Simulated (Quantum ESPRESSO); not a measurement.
**E(M) of GdS**

Aim: the energy of GdS as a function of the total spin moment of its primitive cell.

Main program and level: Quantum ESPRESSO 7.5; PBE; plane waves with SSSP 1.3 efficiency PBE potentials, no spin-orbit coupling.

### Step 1. Set-up

The structure is cubic, space group Fm-3m (No. 225). The conventional cell has a = 5.591 Å, b = 5.591 Å, c = 5.591 Å, α = 90.00°, β = 90.00°, γ = 90.00°. Nearest to Gd lie 6 S at 2.80 Å. Nearest to S lie 6 Gd at 2.80 Å. Farther neighbours and most contacts between anions are not listed.

The cell comes from Materials Project 2023-11-01, a database of computed structures, and need not be the stable phase.

The settings of this session are cheaper than careful work needs (see the inputs), so it shows what such settings give, not the properties of the crystal.

### Step 2. The free run

The input, pw.in:

```
&CONTROL
  calculation = 'scf'
  prefix = 'pwscf'
  outdir = './tmp'
  pseudo_dir = './pseudo'
  disk_io = 'nowf'
  tprnfor = .true.
  tstress = .true.
/
&SYSTEM
  ibrav = 0
  nat = 2
  ntyp = 2
  ecutwfc = 50
  ecutrho = 400
  nbnd = 22
  occupations = 'smearing'
  smearing = 'fd'
  degauss = 0.00734986
  nspin = 2
  starting_magnetization(1) = 0.3889
  starting_magnetization(2) = 0
/
&ELECTRONS
  conv_thr = 4d-09
  electron_maxstep = 150
  mixing_beta = 0.3
  diagonalization = 'paro'
  mixing_mode = 'local-TF'
/
ATOMIC_SPECIES
Gd    157.2500 Gd.paw.z_18.atompaw.wentzcovitch.v1.2.upf
S      32.0600 s_pbe_v1.4.uspp.F.UPF
CELL_PARAMETERS bohr
   0.0000000000    5.2829153235    5.2829153235
   5.2829153235    0.0000000000    5.2829153235
   5.2829153235    5.2829153235    0.0000000000
ATOMIC_POSITIONS crystal
Gd      0.0000000000    0.0000000000    0.0000000000
S       0.5000000000    0.5000000000    0.5000000000
K_POINTS automatic
4 4 4 0 0 0
```

Started as:

```console
OMP_NUM_THREADS=1 mpirun -n 2 pw.x -nk 2 -in pw.in > pw.out
```

Output:

```text
Program PWSCF v.7.5 starts

     file Gd.paw.z_18.atompaw.wentzcovitch.v1.2.upf: wavefunction(s)  6S 0P 5D 0D 4F 0F renormalized
     Message from routine setup:
     using ibrav=0 with symmetry is DISCOURAGED, use correct ibrav instead

     K-points division:     npool     =       2
     Subspace diagonalization in iterative solution of the eigenvalue problem:

     G-vector sticks info
     --------------------
     sticks:   dense  smooth     PW     G-vecs:    dense   smooth      PW
     Sum        1531     769    235                39885    14163    2277

     Using Slab Decomposition

     bravais-lattice index     =            0
     lattice parameter (alat)  =       7.4712  a.u.
     unit-cell volume          =     294.8838 (a.u.)^3
     number of atoms/cell      =            2
     number of atomic types    =            2
     number of electrons       =        24.00
     number of Kohn-Sham states=           22
     kinetic-energy cutoff     =      50.0000  Ry
     charge density cutoff     =     400.0000  Ry
     scf convergence threshold =      4.0E-09
     mixing beta               =       0.3000
     number of iterations used =            8  local-TF  mixing
     Exchange-correlation=  SLA  PW   PBX  PBC
                           (   1   4   3   4   0   0   0)

     celldm(1)=   7.471170  celldm(2)=   0.000000  celldm(3)=   0.000000
     celldm(4)=   0.000000  celldm(5)=   0.000000  celldm(6)=   0.000000

     crystal axes: (cart. coord. in units of alat)
               a(1) = (   0.000000   0.707107   0.707107 )
               a(2) = (   0.707107   0.000000   0.707107 )
               a(3) = (   0.707107   0.707107   0.000000 )

     reciprocal axes: (cart. coord. in units 2 pi/alat)
               b(1) = ( -0.707107  0.707107  0.707107 )
               b(2) = (  0.707107 -0.707107  0.707107 )
               b(3) = (  0.707107  0.707107 -0.707107 )

     PseudoPot. # 1 for Gd read from file:
     Gd.paw.z_18.atompaw.wentzcovitch.v1.2.upf
     Pseudo is Projector augmented-wave + core cor, Zval = 18.0
     Generated using ATOMPAW code
     Shape of augmentation charge: BESSEL
     Using radial grid of 1110 points,  8 beta functions with:
                l(1) =   0
                l(2) =   0
                l(3) =   1
                l(4) =   1
                l(5) =   2
                l(6) =   2
                l(7) =   3
                l(8) =   3
     Q(r) pseudized with 0 coefficients

     PseudoPot. # 2 for S  read from file:
     s_pbe_v1.4.uspp.F.UPF
     Pseudo is Ultrasoft + core correction, Zval =  6.0
     Generated by new atomic code, or converted to UPF format
     Using radial grid of  907 points,  6 beta functions with:
                l(1) =   0
                l(2) =   0
                l(3) =   1
                l(4) =   1
                l(5) =   2
                l(6) =   2
     Q(r) pseudized with  8 coefficients,  rinner =    1.300   1.300   1.300
                                                       1.300   1.300

     atomic species   valence    mass     pseudopotential
     Gd               18.00   157.25000     Gd( 1.00)
     S                 6.00    32.06000     S ( 1.00)

     Starting magnetic structure
     atomic species   magnetization
     Gd              0.389
     S               0.000

     48 Sym. Ops., with inversion, found

   Cartesian axes

     site n.     atom                  positions (alat units)
         1        Gd     tau(   1) = (   0.0000000   0.0000000   0.0000000  )
         2        S      tau(   2) = (   0.7071068   0.7071068   0.7071068  )

     number of k points=     8  Fermi-Dirac smearing, width (Ry)=  0.0073
                       cart. coord. in units 2pi/alat
        k(    1) = (   0.0000000   0.0000000   0.0000000), wk =   0.0156250
        k(    2) = (   0.1767767   0.1767767  -0.1767767), wk =   0.1250000
        k(    3) = (  -0.3535534  -0.3535534   0.3535534), wk =   0.0625000
        k(    4) = (   0.3535534   0.0000000   0.0000000), wk =   0.0937500
        k(    5) = (  -0.1767767  -0.5303301   0.5303301), wk =   0.3750000
        k(    6) = (   0.0000000  -0.3535534   0.3535534), wk =   0.1875000
        k(    7) = (  -0.7071068   0.0000000   0.0000000), wk =   0.0468750
        k(    8) = (  -0.7071068   0.3535534   0.0000000), wk =   0.0937500

     Dense  grid:    39885 G-vectors     FFT dimensions: (  48,  48,  48)

     Smooth grid:    14163 G-vectors     FFT dimensions: (  36,  36,  36)

     Generating pointlists ...
     new r_m :   0.2917 (alat units)  2.1792 (a.u.) for type    1
     new r_m :   0.2917 (alat units)  2.1792 (a.u.) for type    2

     Initial potential from superposition of free atoms

     starting charge      23.9948, renormalised to      24.0000
     Starting wfcs are   36 randomized atomic wfcs
     Checking if some PAW data can be deallocated...

     Self-consistent Calculation

     iteration #  1     ecut=    50.00 Ry     beta= 0.30
     ParO style diagonalization
     ethr =  1.00E-02,  avg # of iterations =  6.6

     total energy              =    -708.21819618 Ry
     estimated scf accuracy    <       0.38236874 Ry

     total magnetization       =     6.25 Bohr mag/cell
     absolute magnetization    =     6.44 Bohr mag/cell

     iteration #  2     ecut=    50.00 Ry     beta= 0.30
     ParO style diagonalization
     ethr =  1.59E-03,  avg # of iterations =  4.3

     total energy              =    -708.32008891 Ry
     estimated scf accuracy    <       0.19021767 Ry

     total magnetization       =     7.17 Bohr mag/cell
     absolute magnetization    =     7.30 Bohr mag/cell

     iteration #  3     ecut=    50.00 Ry     beta= 0.30
     ParO style diagonalization
     ethr =  7.93E-04,  avg # of iterations =  2.9

     total energy              =    -708.38420789 Ry
     estimated scf accuracy    <       0.09213373 Ry

     total magnetization       =     7.09 Bohr mag/cell
     absolute magnetization    =     7.20 Bohr mag/cell

     [... further iterations left out ...]

     iteration #  9     ecut=    50.00 Ry     beta= 0.30
     ParO style diagonalization
     ethr =  1.30E-07,  avg # of iterations =  4.5

     total energy              =    -708.40234023 Ry
     estimated scf accuracy    <       0.00000299 Ry

     total magnetization       =     6.92 Bohr mag/cell
     absolute magnetization    =     6.97 Bohr mag/cell

     iteration # 10     ecut=    50.00 Ry     beta= 0.30
     ParO style diagonalization
     ethr =  1.24E-08,  avg # of iterations =  5.8

     total energy              =    -708.40234358 Ry
     estimated scf accuracy    <       0.00000002 Ry

     total magnetization       =     6.92 Bohr mag/cell
     absolute magnetization    =     6.97 Bohr mag/cell

     iteration # 11     ecut=    50.00 Ry     beta= 0.30
     ParO style diagonalization
     ethr =  7.06E-11,  avg # of iterations =  7.9

     total energy              =    -708.40234356 Ry
     estimated scf accuracy    <       0.00000004 Ry

     total magnetization       =     6.91 Bohr mag/cell
     absolute magnetization    =     6.97 Bohr mag/cell

     iteration # 12     ecut=    50.00 Ry     beta= 0.30
     ParO style diagonalization
     ethr =  7.06E-11,  avg # of iterations =  6.7

     Magnetic moment per site  (integrated on atomic sphere of radius R)
     atom   1 (R=0.292)  charge= 15.2338  magn=  6.8145
     atom   2 (R=0.292)  charge=  5.2246  magn= -0.0231

     End of self-consistent calculation

     [... lines left out ...]
     the Fermi energy is    13.5830 ev

!    total energy              =    -708.40234363 Ry
     estimated scf accuracy    <          1.0E-09 Ry
     smearing contrib. (-TS)   =      -0.00440868 Ry
     internal energy E=F+TS    =    -708.39793495 Ry

     The total energy is F=E-TS. E is the sum of the following terms:
     one-electron contribution =     -97.72478122 Ry
     hartree contribution      =      65.57765097 Ry
     xc contribution           =     -32.22749603 Ry
     ewald contribution        =    -178.49355274 Ry
     one-center paw contrib.   =    -465.52975593 Ry

     total magnetization       =     6.91 Bohr mag/cell
     absolute magnetization    =     6.96 Bohr mag/cell

     convergence has been achieved in  12 iterations

     Forces acting on atoms (cartesian axes, Ry/au):

     atom    1 type  1   force =     0.00000000    0.00000000   -0.00000000
     atom    2 type  2   force =     0.00000000    0.00000000   -0.00000000

     Total force =     0.000000     Total SCF correction =     0.000000

     Computing stress (Cartesian axis) and pressure

          total   stress  (Ry/bohr**3)                   (kbar)     P=       10.38
   0.00007054  -0.00000000  -0.00000000           10.38       -0.00       -0.00
  -0.00000000   0.00007054   0.00000000           -0.00       10.38        0.00
  -0.00000000   0.00000000   0.00007054           -0.00        0.00       10.38

=------------------------------------------------------------------------------=
   JOB DONE.
=------------------------------------------------------------------------------=
```

Run time: 38 s. Hardware: 2 MPI ranks of Arm Neoverse V2, shared host; peak memory 0.51 GiB.

Spin moment in the atom's sphere by atom:

```
atom  spin moment in the atom's sphere (μB)
 Gd1                                   6.81
  S2                                  -0.02
```

Numbers from this step:

```
smearing term TS       : 0.05998 eV
pressure               : 1.038 GPa
magnetization          : 6.914 μB
absolute magnetization : 6.965 μB
final state            : ferromagnetic
```

### Step 3. Moment fixed at 0 μB

The two spin channels are filled to separate Fermi energies, so that the total moment meets the target. Half of the up one less the down one is the slope dE/dM.

pw.in, as its differences from that of step 2:

```diff
@@ -15,3 +15,3 @@
   ecutrho = 400
-  nbnd = 22
+  nbnd = 24
   occupations = 'smearing'
@@ -20,4 +20,5 @@
   nspin = 2
-  starting_magnetization(1) = 0.3889
+  starting_magnetization(1) = 0.0194
   starting_magnetization(2) = 0
+  tot_magnetization = 0
 /
```

Output:

```text
     [... lines left out ...]
Program PWSCF v.7.5 starts
     [... lines left out ...]
     number of atoms/cell      =            2
     [... lines left out ...]
     number of electrons       =        24.00 (up:  12.00, down:  12.00)
     number of Kohn-Sham states=           24
     kinetic-energy cutoff     =      50.0000  Ry
     charge density cutoff     =     400.0000  Ry
     scf convergence threshold =      4.0E-09
     [... lines left out ...]
     48 Sym. Ops., with inversion, found
     [... lines left out ...]
     number of k points=     8  Fermi-Dirac smearing, width (Ry)=  0.0073
     [... lines left out ...]
     iteration # 20     ecut=    50.00 Ry     beta= 0.30
     [... lines left out ...]
     Magnetic moment per site  (integrated on atomic sphere of radius R)
     atom   1 (R=0.292)  charge= 15.3503  magn=  0.0000
     atom   2 (R=0.292)  charge=  5.2125  magn= -0.0000
     [... lines left out ...]
     the spin up/dw Fermi energies are    12.8450   12.8450 ev
!    total energy              =    -707.90817544 Ry
     estimated scf accuracy    <          3.2E-09 Ry
     smearing contrib. (-TS)   =      -0.05873088 Ry
     [... lines left out ...]
     total magnetization       =     0.00 Bohr mag/cell
     absolute magnetization    =     0.00 Bohr mag/cell
     convergence has been achieved in  20 iterations
     [... lines left out ...]
     Total force =     0.000000     Total SCF correction =     0.000000
     [... lines left out ...]
          total   stress  (Ry/bohr**3)                   (kbar)     P=        7.23
     [... lines left out ...]
```

Elapsed: 58 s, on 2 MPI ranks; peak memory 0.51 GiB; 1.9 min of CPU time.

Numbers from this step:

| Quantity | Value |
| --- | --- |
| magnetization | 0 μB |
| absolute magnetization | 0 μB |
| half the difference of the two Fermi energies | 0 meV |
| largest moment | 0 μB |

### Step 4. Moment fixed at 1.556 μB

pw.in, as its differences from that of step 3:

```diff
@@ -20,5 +20,5 @@
   nspin = 2
-  starting_magnetization(1) = 0.0194
+  starting_magnetization(1) = 0.0864
   starting_magnetization(2) = 0
-  tot_magnetization = 0
+  tot_magnetization = 1.556
 /
```

Output:

```text
     [... lines left out ...]
Program PWSCF v.7.5 starts
     [... lines left out ...]
     number of atoms/cell      =            2
     [... lines left out ...]
     number of electrons       =        24.00 (up:  12.78, down:  11.22)
     number of Kohn-Sham states=           24
     kinetic-energy cutoff     =      50.0000  Ry
     charge density cutoff     =     400.0000  Ry
     scf convergence threshold =      4.0E-09
     [... lines left out ...]
     48 Sym. Ops., with inversion, found
     [... lines left out ...]
     number of k points=     8  Fermi-Dirac smearing, width (Ry)=  0.0073
     [... lines left out ...]
     iteration # 18     ecut=    50.00 Ry     beta= 0.30
     [... lines left out ...]
     Magnetic moment per site  (integrated on atomic sphere of radius R)
     atom   1 (R=0.292)  charge= 15.3439  magn=  1.7927
     atom   2 (R=0.292)  charge=  5.2127  magn= -0.0433
     [... lines left out ...]
     the spin up/dw Fermi energies are    12.2722   13.3693 ev
!    total energy              =    -707.95046938 Ry
     estimated scf accuracy    <          3.5E-11 Ry
     smearing contrib. (-TS)   =      -0.04967213 Ry
     [... lines left out ...]
     total magnetization       =     1.56 Bohr mag/cell
     absolute magnetization    =     2.05 Bohr mag/cell
     convergence has been achieved in  18 iterations
     [... lines left out ...]
     Total force =     0.000000     Total SCF correction =     0.000000
     [... lines left out ...]
          total   stress  (Ry/bohr**3)                   (kbar)     P=        8.70
     [... lines left out ...]
```

It took 54 s on 2 MPI ranks; peak memory 0.51 GiB.

Spin moment in the atom's sphere by atom:

```
atom  spin moment in the atom's sphere (μB)
 Gd1                                   1.79
  S2                                  -0.04
```

This step gave:

```yaml
magnetization: 1.556 μB
absolute_magnetization: 2.051 μB
half_the_difference_of_the_two_fermi_energies: -548.6 meV
```

### Step 5. Moment fixed at 3.111 μB

pw.in, as its differences from that of step 4:

```diff
@@ -15,3 +15,3 @@
   ecutrho = 400
-  nbnd = 24
+  nbnd = 25
   occupations = 'smearing'
@@ -20,5 +20,5 @@
   nspin = 2
-  starting_magnetization(1) = 0.0864
+  starting_magnetization(1) = 0.1728
   starting_magnetization(2) = 0
-  tot_magnetization = 1.556
+  tot_magnetization = 3.111
 /
```

Output:

```text
     [... lines left out ...]
Program PWSCF v.7.5 starts
     [... lines left out ...]
     number of atoms/cell      =            2
     [... lines left out ...]
     number of electrons       =        24.00 (up:  13.56, down:  10.44)
     number of Kohn-Sham states=           25
     kinetic-energy cutoff     =      50.0000  Ry
     charge density cutoff     =     400.0000  Ry
     scf convergence threshold =      4.0E-09
     [... lines left out ...]
     48 Sym. Ops., with inversion, found
     [... lines left out ...]
     number of k points=     8  Fermi-Dirac smearing, width (Ry)=  0.0073
     [... lines left out ...]
     iteration # 22     ecut=    50.00 Ry     beta= 0.30
     [... lines left out ...]
     Magnetic moment per site  (integrated on atomic sphere of radius R)
     atom   1 (R=0.292)  charge= 15.3297  magn=  3.4292
     atom   2 (R=0.292)  charge=  5.2184  magn= -0.0738
     [... lines left out ...]
     the spin up/dw Fermi energies are    12.0319   13.7367 ev
!    total energy              =    -708.06954863 Ry
     estimated scf accuracy    <          5.1E-10 Ry
     smearing contrib. (-TS)   =      -0.02508781 Ry
     [... lines left out ...]
     total magnetization       =     3.11 Bohr mag/cell
     absolute magnetization    =     3.78 Bohr mag/cell
     convergence has been achieved in  22 iterations
     [... lines left out ...]
     Total force =     0.000000     Total SCF correction =     0.000000
     [... lines left out ...]
          total   stress  (Ry/bohr**3)                   (kbar)     P=       19.06
     [... lines left out ...]
```

Wall time 68 s (2 MPI ranks); peak memory 0.51 GiB.

Read from the output:

```
magnetization                                 : 3.111 μB
absolute magnetization                        : 3.783 μB
half the difference of the two Fermi energies : -852.4 meV
largest moment                                : 3.429 μB
```

### Step 6. All moments

The runs not shown differ in the target, the start and the number of states alone. The point at 6.91 μB is the free run, entered with slope zero.

Energy over the lowest against total spin moment:

| total spin moment (μB a cell) | energy over the lowest (meV a cell) |
| --- | --- |
| 0.00 | 6724 |
| 1.56 | 6148 |
| 3.11 | 4528 |
| 4.67 | 2592 |
| 6.22 | 135 |
| 6.91 | 0 |
| 7.78 | 341 |
| 9.33 | 3883 |

Table of dE/dM by total spin moment:

```csv
total spin moment (μB a cell),dE/dM (meV/μB)
0.00,0
1.56,-549
3.11,-852
4.67,-1613
6.22,-674
6.91,0
7.78,732
9.33,2874
```

Table of largest site moment by total spin moment:

```csv
total spin moment (μB a cell),largest site moment (μB)
0.00,9.4e-6
1.56,1.79
3.11,3.43
4.67,5.25
6.22,6.54
6.91,6.81
7.78,7.18
9.33,7.54
```

### Step 7. What came out

| Property | Result |
| --- | --- |
| moment of the free run | 6.91 μB a cell |
| energy at zero total moment | 6724 meV a cell over the lowest |
| ΔE/ΔM² from the lowest point to 7.78 and to 6.22 μB | 456 and 283 meV/μB² |

At zero total moment the site moments vanish, so the 6724 meV a cell is the energy of forming them. The points show one minimum alone. The cell holds one seeded atom, so opposed orders, which may lie lower, cannot form in it. The 4f shell is half filled, so the spin-only picture is fair. Without a U the 4f states are treated as itinerant, which they seldom are. Energies are free energies at an electronic temperature of 1160 K, which lowers moments and differences where the moments are itinerant.

[Logs and program files are shortened in this print: banners, set-up blocks, solver, clock and traceback lines can be left out without a mark of their own.]

[Logs are printed without paths, hosts, clocks, repeated set-up lines and the standing remarks that a program may print on its own settings, such as how far it seeks lower states.]

[Hosts, paths, dates, database ids (printed as entryN), source tags and the programs' standing remarks are cut or masked in the printed files.]

[Where a cell is said to come from a database of computed structures, the database is the Materials Project.]
